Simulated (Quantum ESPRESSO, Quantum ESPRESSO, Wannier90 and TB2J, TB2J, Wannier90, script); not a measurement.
**MnSe: do exchange couplings predict the energies of magnetic orders?**

Aim: exchange couplings of MnSe from a Wannier model, and a test of them on the energies of other orders.

Calculated with Quantum ESPRESSO, Wannier90 and TB2J; PBE, plane waves, collinear spins.

This is a report of a sequence of runs, with most program output left out.

The database entry behind the starting cell is an old determination (1938), so it need not match the best structure at ambient conditions.

**1. The structure**

The structure is cubic, space group F-43m (No. 216). Conventional cell: a = 5.820 Å, b = 5.820 Å, c = 5.820 Å, α = 90.00°, β = 90.00°, γ = 90.00°. Nearest to Mn lie 4 Se at 2.52 Å. Nearest to Se lie 4 Mn at 2.52 Å. Farther neighbours and most contacts between anions are not listed.

The cell is taken from the Crystallography Open Database. 

**2. Self-consistent run**

Isotropic couplings come from the two spin channels of a collinear state, so this run has no spin–orbit coupling. It also sets the energy scale for the windows.

Starting order: parallel moments.

Input file scf.in:

```
&control
  calculation = 'scf', prefix = 'w', outdir = './tmp', pseudo_dir = './pseudo'
/
&system
  ibrav = 0, nat = 2, ntyp = 2
  ecutwfc = 98
  occupations = 'smearing', smearing = 'fd', degauss = 0.003675
  nbnd = 22
  nspin = 2
  starting_magnetization(1) = 0.450
/
&electrons
  conv_thr = 1e-09, mixing_beta = 0.1, mixing_mode = 'plain', electron_maxstep = 100
/
CELL_PARAMETERS angstrom
 0.00000000 2.91000000 2.91000000
 2.91000000 0.00000000 2.91000000
 2.91000000 2.91000000 0.00000000
ATOMIC_SPECIES
 Mn 1.0 Mn.upf
 Se 1.0 Se.upf
ATOMIC_POSITIONS crystal
 Mn 0.00000000 0.00000000 0.00000000
 Se 0.25000000 0.25000000 0.25000000
K_POINTS automatic
 6 6 6 0 0 0
```

Launch:

```
> OMP_NUM_THREADS=1 mpirun -n 4 pw.x -nk 4 -in scf.in > scf.out
```

Wall time 20 s (4 MPI ranks of Intel Xeon Platinum 8375C at 2.90GHz (Ice Lake), shared host).

Numbers from this step:

| Quantity | Value |
| --- | --- |
| Fermi energy | 8.629 eV |
| magnetization | 4.93 μB |
| absolute magnetization | 4.93 μB |

Spin moment in the sphere by atom:

```
atom  spin moment in the sphere (μB)
 Mn1                            4.24
 Se2                            0.09
```

The run ends ferromagnetic, in the typed pattern.

**3. Non-self-consistent run**

This interface needs every point of a uniform mesh, without symmetry, and many empty states for the outer window.

Input file nscf.in:

```
&control
  calculation = 'nscf', prefix = 'w', outdir = './tmp', pseudo_dir = './pseudo', verbosity = 'low'
/
&system
  ibrav = 0, nat = 2, ntyp = 2
  ecutwfc = 98
  occupations = 'smearing', smearing = 'fd', degauss = 0.003675
  nbnd = 26
  nspin = 2
  starting_magnetization(1) = 0.450
  nosym = .true., noinv = .true.
/
&electrons
  conv_thr = 1e-09, mixing_beta = 0.1, mixing_mode = 'plain', electron_maxstep = 100, diago_full_acc = .true.
/
CELL_PARAMETERS angstrom
 0.00000000 2.91000000 2.91000000
 2.91000000 0.00000000 2.91000000
 2.91000000 2.91000000 0.00000000
ATOMIC_SPECIES
 Mn 1.0 Mn.upf
 Se 1.0 Se.upf
ATOMIC_POSITIONS crystal
 Mn 0.00000000 0.00000000 0.00000000
 Se 0.25000000 0.25000000 0.25000000
K_POINTS crystal
64
 0.0000000000 0.0000000000 0.0000000000 0.01562500
 0.0000000000 0.0000000000 0.2500000000 0.01562500
 0.0000000000 0.0000000000 0.5000000000 0.01562500
 ... (the rest of the uniform mesh)
```

Launch:

```
> OMP_NUM_THREADS=1 mpirun -n 4 pw.x -nk 4 -in nscf.in > nscf.out
```

Elapsed: 34 s, on 4 MPI ranks; 2.3 min of CPU time.

**4. The interface to Wannier90, spin up**

Overlaps and projections are written for Wannier90; the same call with spin_component = 'down' serves the other channel.

Input file pw2wan.in:

```
&inputpp
  outdir = './tmp', prefix = 'w', seedname = 'w_up'
  write_mmn = .true., write_amn = .true., spin_component = 'up'
/
```

Launch:

```
> OMP_NUM_THREADS=1 mpirun -n 4 pw2wannier90.x -in pw2wan.in > pw2wannier90_up.out
```

The job ended after 8.5 s (4 MPI ranks).

**5. Wannier90, spin up**

The subspace is chosen for smoothness across the zone with the frozen states kept; with no localisation steps the functions are the projections of the trial orbitals on that subspace.

Input file w_up.win:

```
num_wann = 10
num_bands = 17
exclude_bands = 1-9
dis_win_max = 20.05
dis_froz_max = 11.63
dis_num_iter = 200
dis_conv_tol = 1e-7
dis_mix_ratio = 0.8
num_iter = 0
conv_tol = 1e-6
conv_window = 4
num_print_cycles = 50
guiding_centres = true
write_hr = true
write_xyz = true
begin projections
f=0.000000,0.000000,0.000000:s;d
f=0.250000,0.250000,0.250000:s;p
end projections
begin unit_cell_cart
ang
 0.00000000 2.91000000 2.91000000
 2.91000000 0.00000000 2.91000000
 2.91000000 2.91000000 0.00000000
end unit_cell_cart
begin atoms_frac
Mn 0.00000000 0.00000000 0.00000000
Se 0.25000000 0.25000000 0.25000000
end atoms_frac
mp_grid = 4 4 4
begin kpoints
 0.0000000000 0.0000000000 0.0000000000
 0.0000000000 0.0000000000 0.2500000000
 0.0000000000 0.0000000000 0.5000000000
 ... (the rest of the uniform mesh)
end kpoints
```

Launch:

```
> OMP_NUM_THREADS=1 mpirun -n 4 wannier90.x w_up > wannier90_up.out
```

This step gave:

```yaml
gauge_invariant_spread: 11.82 Å²
diagonal_spread: 3.031 Å²
off_diagonal_spread: 4.666 Å²
total_spread: 19.52 Å²
```

Interpolated by postw90 (geninterp) along a path through the zone, the model misses the run's bands near the Fermi energy by 31 meV r.m.s. (219 meV at most).

**6. Wannier90, spin down**

w_dn.win is the same file as w_up.win; the overlaps are those of the other spin channel.

Launch:

```
> OMP_NUM_THREADS=1 mpirun -n 4 wannier90.x w_dn > wannier90_dn.out
```

Numbers from this step:

| Item | Value |
| --- | --- |
| gauge-invariant spread | 11.51 Å² |
| diagonal spread | 0.06589 Å² |
| off-diagonal spread | 3.717 Å² |
| total spread | 15.29 Å² |

Interpolated by postw90 (geninterp) along a path through the zone, the model misses the run's bands near the Fermi energy by 18 meV r.m.s. (60 meV at most).

**7. Couplings by TB2J, mesh 7×7×7**

TB2J builds Green's functions from the two spin models and rotates the on-site exchange splitting of each magnetic atom.

Launch:

```
> OMP_NUM_THREADS=1 wann2J.py --posfile POSCAR --efermi 8.6285 --kmesh 7 7 7 --elements Mn --prefix_up w_up --prefix_down w_dn --emin -15.2 --nz 60 --rcut 8 --np 1 --output_path TB2J_results > tb2j.out
```

The first shells (meV; mean, least and largest); the sums below use all pairs:

```
 pair  distance (Å)  pairs   mean  least  largest
Mn-Mn         4.115     12  -19.1  -19.3    -19.0
Mn-Mn         5.820      6   4.45   4.44     4.45
```

A run on the coarser mesh 5×5×5 gave -21.3 meV for the first shell, so the couplings aren't converged in the mesh.

**8. Order with parallel moments +**

Each order is converged on its own, with no rigid moments, to test what the couplings predict.

Input file order.in:

```
&control
  calculation = 'scf', prefix = 'w', outdir = './tmp', pseudo_dir = './pseudo'
/
&system
  ibrav = 0, nat = 2, ntyp = 2
  ecutwfc = 98
  occupations = 'smearing', smearing = 'fd', degauss = 0.003675
  nspin = 2
  starting_magnetization(1) = 0.450
/
&electrons
  conv_thr = 1e-07, mixing_beta = 0.25, mixing_mode = 'local-TF', electron_maxstep = 100
/
CELL_PARAMETERS angstrom
 0.00000000 2.91000000 2.91000000
 2.91000000 0.00000000 2.91000000
 2.91000000 2.91000000 0.00000000
ATOMIC_SPECIES
 Mn 1.0 Mn.upf
 Se 1.0 Se.upf
ATOMIC_POSITIONS crystal
 Mn 0.00000000 0.00000000 0.00000000
 Se 0.25000000 0.25000000 0.25000000
K_POINTS automatic
 9 9 9 0 0 0
```

Launch:

```
> OMP_NUM_THREADS=1 mpirun -n 4 pw.x -nk 4 -in order.in > order.out
```

Wall time 31 s (4 MPI ranks); 2.1 min of CPU time.

The typed signs were kept, and the largest moment is 4.24 μB.

**9. Order antiferro q=(0,0,1/2) +−**

The next order is run with the same settings on a mesh of roughly like spacing.

Input file order.in:

```
&control
  calculation = 'scf', prefix = 'w', outdir = './tmp', pseudo_dir = './pseudo'
/
&system
  ibrav = 0, nat = 4, ntyp = 3
  ecutwfc = 98
  occupations = 'smearing', smearing = 'fd', degauss = 0.003675
  nspin = 2
  starting_magnetization(1) = 0.450
  starting_magnetization(2) = -0.450
/
&electrons
  conv_thr = 1e-07, mixing_beta = 0.25, mixing_mode = 'local-TF', electron_maxstep = 100
/
CELL_PARAMETERS angstrom
 0.00000000 2.91000000 2.91000000
 2.91000000 0.00000000 2.91000000
 5.82000000 5.82000000 0.00000000
ATOMIC_SPECIES
 Mn1 1.0 Mn.upf
 Mn2 1.0 Mn.upf
 Se 1.0 Se.upf
ATOMIC_POSITIONS crystal
 Mn1 0.00000000 0.00000000 0.00000000
 Mn2 0.00000000 0.00000000 0.50000000
 Se 0.25000000 0.25000000 0.12500000
 Se 0.25000000 0.25000000 0.62500000
K_POINTS automatic
 10 10 5 0 0 0
```

Run time: 3.8 min. Hardware: 4 MPI ranks; 15 min of CPU time.

The typed signs were kept, and the largest moment is 4.11 μB.

**10. Order antiferro q=(0,1/2,1/2) +−**

This run holds the same structure in another cell (b 4.115 → 8.231 Å, c 8.231 → 7.128 Å, α 60.0 → 30.0°, β 60.0 → 54.7°).

Changes to order.in since step 9:

```diff
@@ -16,4 +16,4 @@
  0.00000000 2.91000000 2.91000000
- 2.91000000 0.00000000 2.91000000
- 5.82000000 5.82000000 0.00000000
+ 5.82000000 0.00000000 5.82000000
+ 5.82000000 2.91000000 2.91000000
 ATOMIC_SPECIES
@@ -24,6 +24,6 @@
  Mn1 0.00000000 0.00000000 0.00000000
- Mn2 0.00000000 0.00000000 0.50000000
- Se 0.25000000 0.25000000 0.12500000
- Se 0.25000000 0.25000000 0.62500000
+ Mn2 0.00000000 0.50000000 0.00000000
+ Se 0.25000000 0.00000000 0.25000000
+ Se 0.25000000 0.50000000 0.25000000
 K_POINTS automatic
- 10 10 5 0 0 0
+ 9 9 9 0 0 0
```

It took 7 min on 4 MPI ranks; 28 min of CPU time.

The typed signs were kept, and the largest moment is 4.07 μB.

**11. Prediction against energy**

With E = −Σ J e·e over ordered pairs, the couplings give each order's energy by summing J times the product of the signs. Wavevectors q are fractions of the reciprocal vectors of the primitive cell. Both columns are counted from the first order, in meV a magnetic atom.

```
                     order  largest moment (μB)  self-consistent  from the couplings
                   ferro +                 4.24              0.0                 0.0
  antiferro q=(0,0,1/2) +−                 4.11           -188.3              -152.4
antiferro q=(0,1/2,1/2) +−                 4.07           -241.8              -275.0
```

**12. Summary of results**

- energy of antiferro q=(0,0,1/2) +− above the first order: -188.3 meV self-consistent, -152.4 meV from the couplings
- energy of antiferro q=(0,1/2,1/2) +− above the first order: -241.8 meV self-consistent, -275.0 meV from the couplings

**Reading.** For antiferro q=(0,0,1/2) +− the couplings predict -152.4 meV and the self-consistent runs give -188.3 meV, a ratio of 0.81. For antiferro q=(0,1/2,1/2) +− the couplings predict -275.0 meV and the self-consistent runs give -241.8 meV, a ratio of 1.14. Of the orders run, antiferro q=(0,1/2,1/2) +− lies lowest. The couplings aren't converged in the mesh, so the ratios are rough. The couplings reach to 7.1 Å, describe small rotations about one state, and rest on the on-site splitting alone; TB2J also has known faults with misplaced Wannier centres. Other orders than these were not tried.

[Logs and program files are shortened in this print: banners, set-up blocks, solver, clock and traceback lines can be left out without a mark of their own.]

[Logs are printed without paths, hosts, clocks, repeated set-up lines and the standing remarks that a program may print on its own settings, such as how far it seeks lower states.]

[Hosts, paths, dates, database ids (printed as entryN), source tags and the programs' standing remarks are cut or masked in the printed files.]

[Where a cell is said to come from a database of computed structures, the database is the Materials Project.]

[Lattice constants of own cells that a recipe calls measured were typed without a cited source.]

[This study's Quantum ESPRESSO runs used version 7.5.]
